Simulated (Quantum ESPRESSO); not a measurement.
# Bands by layer and vacuum level of the (100) face of wurtzite AlN (12-atom slab), part 4 of 5

Wanted: the bands by layer, the work function or ionisation potential, and valence spectra of the (100) face of wurtzite AlN (12-atom slab).

Quantum ESPRESSO 7.5; DFT, PBEsol, plane waves, ultrasoft GBRV pseudopotentials, scalar-relativistic.

So far, gap on the k-mesh (eV): step 2 (relaxation) 2.50.

**5. Projected DOS and spectra (continued)**

Shapes are the site's partial DOS without matrix elements, which overweights lines from ligand s bands. Emission peaks, by row:

```tsv
line	energy (eV)	height (%)
N K	-4.897	47.08
N K	-1.247	100
N K, E along x	-4.847	49.19
N K, E along x	-1.247	97.95
N K, E along y	-4.947	54.2
N K, E along y	-1.247	134
N K, E along z	-2.397	67.87
N K, E along z	-1.297	68.04
N K, E along z	-0.1968	126.9
Al K-beta	-13	81.64
Al K-beta	-4.997	83.26
Al K-beta	-2.247	100
Al K-beta, E along x	-12.8	94.96
Al K-beta, E along x	-4.997	77.25
Al K-beta, E along x	-2.297	111.7
Al K-beta, E along y	-12.9	95.73
Al K-beta, E along y	-4.947	89.24
Al K-beta, E along y	-1.547	94.08
Al K-beta, E along z	-13.5	58.25
Al K-beta, E along z	-5.097	83.77
Al K-beta, E along z	-2.897	109.8
Al K-beta, E along z	-0.3468	89.95
Al L2,3	-14.25	36.16
Al L2,3	-5.097	100
```

The spectra weight each projected shell by its atomic cross section (Dirac–Hartree–Slater) and angular factor, for linear light with the analyser at 10° from the polarisation. Broadening, on top of any smearing of the DOS itself: a Gaussian of 0.35 eV and a Lorentzian of 0.2 eV plus 0.08 times the binding energy (full widths). Each atom is damped by exp[−depth/(λ cos θ)], θ = 75° from the normal, λ from the universal curve. Curves are cut 10 eV under the photon energy, above any shell that the free atom's threshold puts out of reach, or at the lower edge of the window: 11.2 eV at 21.2 eV, 15.7 eV at 60 eV, 15.7 eV at 100 eV, 15.7 eV at 1486.7 eV and 15.7 eV at 9251.7 eV. Dipole terms alone, which is rough above 3 keV; no background, satellites or final-state effects.

Share of each shell in the spectrum's area (%), by photon energy:

```tsv
shell	21.2 eV	60 eV	100 eV	1486.7 eV	9251.7 eV
N 2p	99.3	77.4	63.3	5.9	0.7
Al 3p	0.1	2.5	4.0	3.2	0.6
N 2s	0.0	18.4	30.1	72.8	67.8
Al 3s	0.6	1.8	2.7	18.1	30.8
```

**6. Bands by layer**

The bands are solved at chosen points on the fixed potential, and their plane-wave coefficients give each state's share by layer.

File bands.in:

```
&control
  calculation = 'bands'
  prefix = 'pes'
  outdir = './tmp'
  pseudo_dir = './pp'
  verbosity = 'high'
/
&system
  ibrav = 0
  nat = 12
  ntyp = 2
  ecutwfc = 40.0
  ecutrho = 200.0
  occupations = 'smearing'
  nbnd = 35
  smearing = 'fd'
  degauss = 0.00147
/
&electrons
  conv_thr = 7.2e-08
  mixing_beta = 0.3
  electron_maxstep = 120
  mixing_mode = 'local-TF'
  diago_full_acc = .true.
/
ATOMIC_SPECIES
N 14.0070 n_pbesol_v1.2.uspp.F.UPF
Al 26.9815 al_pbesol_v1.uspp.F.UPF
CELL_PARAMETERS angstrom
 3.112999760 0.000000000 0.000000000
 0.000000000 4.980998850 0.000000000
 0.000000000 0.000000000 19.290518620
ATOMIC_POSITIONS crystal
N 0.500000000 0.124698310 0.661211260
Al 0.500000000 0.477593850 0.651201750
Al 1.000000000 0.008914350 0.620792870
N 1.000000000 0.627288730 0.618478340
Al 1.000000000 0.500000000 0.523292420
N 1.000000000 0.120000000 0.523292420
Al 0.500000000 0.000000000 0.476707580
N 0.500000000 0.620000000 0.476707580
Al 0.500000000 0.508914350 0.379207130
N 0.500000000 0.127288730 0.381521660
N 1.000000000 0.624698310 0.338788740
Al 1.000000000 -0.022406150 0.348798250
K_POINTS crystal
36
 0.50000000 0.00000000 0.00000000 1
 0.45833333 0.00000000 0.00000000 1
 0.41666667 0.00000000 0.00000000 1
 0.37500000 0.00000000 0.00000000 1
 0.33333333 0.00000000 0.00000000 1
 0.29166667 0.00000000 0.00000000 1
 ! [... 28 more points ...]
 0.50000000 0.16666667 0.00000000 1
 0.50000000 0.08333333 0.00000000 1
```

Started as:

```sh
> OMP_NUM_THREADS=1 mpirun -n 4 pw.x -nk 4 -in bands.in > bands.out
```

What it wrote:

```text
[banner, memory and clock lines left out]
Program PWSCF v.7.5 starts

          URL

     Atomic positions and unit cell read from directory:
     ./tmp/pes.save/

     Message from routine setup:
     using ibrav=0 with symmetry is DISCOURAGED, use correct ibrav instead

     G-vector sticks info

     bravais-lattice index     =            0
     lattice parameter (alat)  =       5.8827  a.u.
     unit-cell volume          =    2018.5338 (a.u.)^3
     number of atoms/cell      =           12
     number of atomic types    =            2
     number of electrons       =        48.00
     number of Kohn-Sham states=           35
     kinetic-energy cutoff     =      40.0000  Ry
     charge density cutoff     =     200.0000  Ry
     Exchange-correlation= SLA  PW   PSX  PSC
                           (   1   4  10   8   0   0   0)

     celldm(1)=   5.882717  celldm(2)=   0.000000  celldm(3)=   0.000000
     celldm(4)=   0.000000  celldm(5)=   0.000000  celldm(6)=   0.000000

     crystal axes: (cart. coord. in units of alat)
               a(1) = (   1.000000   0.000000   0.000000 )
               a(2) = (   0.000000   1.600064   0.000000 )
               a(3) = (   0.000000   0.000000   6.196762 )

     reciprocal axes: (cart. coord. in units 2 pi/alat)
               b(1) = (  1.000000  0.000000  0.000000 )
               b(2) = (  0.000000  0.624975  0.000000 )
               b(3) = (  0.000000  0.000000  0.161375 )

     PseudoPot. # 1 for N  read from file:
     ./pp/n_pbesol_v1.2.uspp.F.UPF
     Pseudo is Ultrasoft + core correction, Zval =  5.0
     Generated by new atomic code, or converted to UPF format
     Using radial grid of  729 points,  4 beta functions with:
                l(1) =   0
                l(2) =   0
                l(3) =   1
                l(4) =   1
     Q(r) pseudized with  8 coefficients,  rinner =    0.900   0.900   0.900

     PseudoPot. # 2 for Al read from file:
     ./pp/al_pbesol_v1.uspp.F.UPF
     Pseudo is Ultrasoft + core correction, Zval =  3.0
     Generated by new atomic code, or converted to UPF format
     Using radial grid of  893 points,  3 beta functions with:
                l(1) =   0
                l(2) =   1
                l(3) =   2
     Q(r) pseudized with  8 coefficients,  rinner =    0.900   0.900   0.900
                                                       0.900   0.900

     atomic species   valence    mass     pseudopotential
     N                 5.00    14.00700     N ( 1.00)
     Al                3.00    26.98150     Al( 1.00)

      4 Sym. Ops. (no inversion) found ( 2 have fractional translation)

                                    s                        frac. trans.

      isym =  1     identity

 cryst.   s( 1) = (     1          0          0      )
                  (     0          1          0      )
                  (     0          0          1      )

 cart.    s( 1) = (  1.0000000  0.0000000  0.0000000 )
                  (  0.0000000  1.0000000  0.0000000 )
                  (  0.0000000  0.0000000  1.0000000 )

      isym =  2     180 deg rotation - cart. axis [0,1,0]

 cryst.   s( 2) = (    -1          0          0      )    f =(  0.5000000 )
                  (     0          1          0      )       ( -0.5000000 )
                  (     0          0         -1      )       (  0.0000000 )

 cart.    s( 2) = ( -1.0000000  0.0000000  0.0000000 )    f =(  0.5000000 )
                  (  0.0000000  1.0000000  0.0000000 )       ( -0.8000320 )
                  (  0.0000000  0.0000000 -1.0000000 )       (  0.0000000 )

      isym =  3     inv. 180 deg rotation - cart. axis [0,0,1]

 cryst.   s( 3) = (     1          0          0      )    f =( -0.5000000 )
                  (     0          1          0      )       ( -0.5000000 )
                  (     0          0         -1      )       (  0.0000000 )

 cart.    s( 3) = (  1.0000000  0.0000000  0.0000000 )    f =( -0.5000000 )
                  (  0.0000000  1.0000000  0.0000000 )       ( -0.8000320 )
                  (  0.0000000  0.0000000 -1.0000000 )       (  0.0000000 )

      isym =  4     inv. 180 deg rotation - cart. axis [1,0,0]

 cryst.   s( 4) = (    -1          0          0      )
                  (     0          1          0      )
                  (     0          0          1      )

 cart.    s( 4) = ( -1.0000000  0.0000000  0.0000000 )
                  (  0.0000000  1.0000000  0.0000000 )
                  (  0.0000000  0.0000000  1.0000000 )

   Cartesian axes

     site n.     atom                  positions (alat units)
         1        N      tau(   1) = (   0.5000000   0.1995253   4.0973688  )
         2        Al     tau(   2) = (   0.5000000   0.7641807   4.0353423  )
         3        Al     tau(   3) = (   1.0000000   0.0142635   3.8469057  )
         4        N      tau(   4) = (   1.0000000   1.0037021   3.8325631  )
         5        Al     tau(   5) = (   1.0000000   0.8000320   3.2427186  )
         6        N      tau(   6) = (   1.0000000   0.1920077   3.2427186  )
         7        Al     tau(   7) = (   0.5000000   0.0000000   2.9540434  )
         8        N      tau(   8) = (   0.5000000   0.9920397   2.9540434  )
         9        Al     tau(   9) = (   0.5000000   0.8142955   2.3498563  )
        10        N      tau(  10) = (   0.5000000   0.2036701   2.3641989  )
[...]
9        Al     tau(   9) = (  0.5000000  0.5089143  0.3792071  )
        10        N      tau(  10) = (  0.5000000  0.1272887  0.3815217  )
        11        N      tau(  11) = (  1.0000000  0.6246983  0.3387887  )
        12        Al     tau(  12) = (  1.0000000 -0.0224061  0.3487982  )

     number of k points=    36  Fermi-Dirac smearing, width (Ry)=  0.0015
                       cart. coord. in units 2pi/alat
        k(    1) = (   0.5000000   0.0000000   0.0000000), wk =   0.0555556
        k(    2) = (   0.4583333   0.0000000   0.0000000), wk =   0.0555556
        k(    3) = (   0.4166667   0.0000000   0.0000000), wk =   0.0555556
        k(    4) = (   0.3750000   0.0000000   0.0000000), wk =   0.0555556
        k(    5) = (   0.3333333   0.0000000   0.0000000), wk =   0.0555556
        k(    6) = (   0.2916667   0.0000000   0.0000000), wk =   0.0555556
        k(    7) = (   0.2500000   0.0000000   0.0000000), wk =   0.0555556
        k(    8) = (   0.2083333   0.0000000   0.0000000), wk =   0.0555556
        k(    9) = (   0.1666667   0.0000000   0.0000000), wk =   0.0555556
        k(   10) = (   0.1250000   0.0000000   0.0000000), wk =   0.0555556
[...]
cryst. coord.
[...]
k(   32) = (   0.5000000   0.4166667   0.0000000), wk =   0.0555556
        k(   33) = (   0.5000000   0.3333333   0.0000000), wk =   0.0555556
        k(   34) = (   0.5000000   0.2500000   0.0000000), wk =   0.0555556
        k(   35) = (   0.5000000   0.1666667   0.0000000), wk =   0.0555556
        k(   36) = (   0.5000000   0.0833333   0.0000000), wk =   0.0555556

     Dense  grid:    96281 G-vectors     FFT dimensions: (  30,  48, 180)

     Smooth grid:    68985 G-vectors     FFT dimensions: (  24,  40, 150)

     Dynamical RAM for                 wfc:       4.61 MB

     Dynamical RAM for     wfc (w. buffer):       4.61 MB

     Dynamical RAM for           str. fact:       2.94 MB

     Dynamical RAM for           local pot:       0.00 MB

     Dynamical RAM for          nlocal pot:      13.42 MB

     Dynamical RAM for                qrad:       1.08 MB

     Dynamical RAM for          rho,v,vnew:      10.34 MB

     Dynamical RAM for           G-vectors:       6.04 MB

     Dynamical RAM for          h,s,v(r/c):       0.22 MB

     Dynamical RAM for          <psi|beta>:       0.05 MB

     Dynamical RAM for                 psi:       9.21 MB

     Dynamical RAM for                hpsi:       9.21 MB

     Dynamical RAM for                spsi:       9.21 MB

     Dynamical RAM for      wfcinit/wfcrot:       9.24 MB

     Dynamical RAM for           addusdens:      25.34 MB

     The potential is recalculated from file :
     ./tmp/pes.save/charge-density

     negative rho (up, down):  4.883E-04 0.000E+00
     Starting wfcs are   48 randomized atomic wfcs

     Band Structure Calculation
     Davidson diagonalization with overlap

     Computing kpt #:     1  of     9 on this pool

     Computing kpt #:     2  of     9 on this pool

     Computing kpt #:     3  of     9 on this pool

     Computing kpt #:     4  of     9 on this pool

     Computing kpt #:     5  of     9 on this pool

     Computing kpt #:     6  of     9 on this pool

     Computing kpt #:     7  of     9 on this pool

     Computing kpt #:     8  of     9 on this pool
     c_bands:  1 eigenvalues not converged

     Computing kpt #:     9  of     9 on this pool

     ethr =  1.50E-10,  avg # of iterations = 49.5

     End of band structure calculation

          k = 0.5000 0.0000 0.0000 (  8712 PWs)   bands (ev):

   -14.0595 -14.0595 -12.9868 -12.9868 -12.3678 -12.3678  -5.8214  -5.8214
    -4.8572  -4.8572  -4.3076  -4.3076  -4.0468  -4.0468  -3.3754  -3.3754
    -2.5100  -2.5100  -2.1848  -2.1848  -1.5789  -1.5789  -0.4518  -0.4518
     3.8663   3.8663   5.3205   5.3205   5.9493   5.9493   6.7848   6.7848
     7.5862   7.5862   8.3395

          k = 0.4583 0.0000 0.0000 (  8694 PWs)   bands (ev):

   -14.1447 -14.0379 -13.0626 -12.9187 -12.3756 -12.3616  -5.8013  -5.7767
    -4.8298  -4.8109  -4.4556  -4.2098  -4.0889  -3.9761  -3.5742  -3.2034
    -2.5520  -2.4772  -2.3226  -1.9459  -1.7069  -1.4616  -0.4782  -0.4132
     3.8589   3.8709   5.1554   5.3919   5.8658   6.2097   6.5220   7.0851
     7.5067   7.6782   8.2822

          k = 0.4167 0.0000 0.0000 (  8652 PWs)   bands (ev):

   -14.2810 -14.0784 -13.1478 -12.8654 -12.3806 -12.3612  -5.7189  -5.6645
    -4.7352  -4.6998  -4.6661  -4.2109  -4.0575  -3.8534  -3.7558  -3.0742
[...]
7.3824   7.7637   8.0269

          k = 0.3750 0.0000 0.0000 (  8648 PWs)   bands (ev):

[...]
7.5057   7.8059   7.8079

          k = 0.3333 0.0000 0.0000 (  8660 PWs)   bands (ev):

[...]
7.4252   7.6819   7.9668

          k = 0.2917 0.0000 0.0000 (  8652 PWs)   bands (ev):

[...]
7.5405   7.7782   8.0070

          k = 0.2500 0.0000 0.0000 (  8656 PWs)   bands (ev):

[...]
7.4246   7.8715   8.0106

          k = 0.2083 0.0000 0.0000 (  8642 PWs)   bands (ev):

[...]
7.3171   7.6650   8.1003

          k = 0.1667 0.0000 0.0000 (  8620 PWs)   bands (ev):

[...]
7.2038   7.4595   7.9707

          k = 0.1250 0.0000 0.0000 (  8608 PWs)   bands (ev):

[...]
7.0004   7.2230   7.7049

[...]
k = 0.5000 0.2604 0.0000 (  8644 PWs)   bands (ev):

[...]
7.6454   7.6454   8.8231

          k = 0.5000 0.2083 0.0000 (  8636 PWs)   bands (ev):

[...]
7.5279   7.5279   8.7426

          k = 0.5000 0.1562 0.0000 (  8636 PWs)   bands (ev):

[...]
7.4353   7.4353   8.7669

          k = 0.5000 0.1042 0.0000 (  8648 PWs)   bands (ev):

[...]
3.6836   3.6836   5.3913   5.3913   5.9848   5.9848   6.6536   6.6536
     7.4073   7.4073   8.7758

          k = 0.5000 0.0521 0.0000 (  8676 PWs)   bands (ev):

   -14.0496 -14.0496 -12.9940 -12.9940 -12.3643 -12.3643  -5.8576  -5.8576
    -5.0060  -5.0060  -4.3895  -4.3895  -3.8706  -3.8706  -3.3777  -3.3777
    -2.4098  -2.4098  -2.1029  -2.1029  -1.6125  -1.6125  -0.4355  -0.4355
     3.8078   3.8078   5.3521   5.3521   5.9670   5.9670   6.7466   6.7466
     7.4882   7.4882   8.5253

     XML data file, pseudopotentials, collected wavefunctions

                                        0.00s GPU  (     613 calls)
```

Wall time 57 s (4 MPI ranks of Intel Xeon at 2.70GHz, shared host); 3.8 min of CPU time.

A(k,E), total over k along the path and E. Zero: valence-band maximum.

Ten even steps from '0' (0.0 eV⁻¹) to '9' (8.0 eV⁻¹), each cell a mean:
```
3333245554322322367764323333455433333
3321110223344444310012333211223334333
1121100112334432233331000233333310001
0000111000000011100000000000000000000
3333331000000000000000012333333322333
0000002332111112333333310000000011000
0000000001211221000000000000000000000
0000000000001000000000000000000000000
0000000000000000000000000000000000000
0000000000000000000000000000000000000
0000000000000000000000000000000000000
3333333333455544333333333333333333333
0000122345776776544442100111100000000
3334444565445555775679997655556764333
4444433322221102126542224689975547844
4442122232344554764444333311133341134
3223554423311125321112431112333336533
3454234453211120013333312321000000343
5546634322333311033333453100000000245
4443354310000002410000024543100023334
1233322123333333233333333565666654211
2200000111111121100000000003444443322
```
Columns: k along the path (Å⁻¹) from 0 to 3.28 (not evenly spaced); rows upwards: E (eV) from -6.13 to 6.53.

(Part 4 of 5 ends here.)

[Logs are printed without paths, hosts, clocks, repeated set-up lines and the standing remarks that a program may print on its own settings, such as how far it seeks lower states.]

[Hosts, paths, dates, database ids (printed as entryN), source tags and the programs' standing remarks are cut or masked in the printed files.]

[Maps of the electrostatic potential energy from the unnamed code leave out the sawtooth potential of an applied field or a dipole correction, so their vacuum need not be flat; work functions include it.]
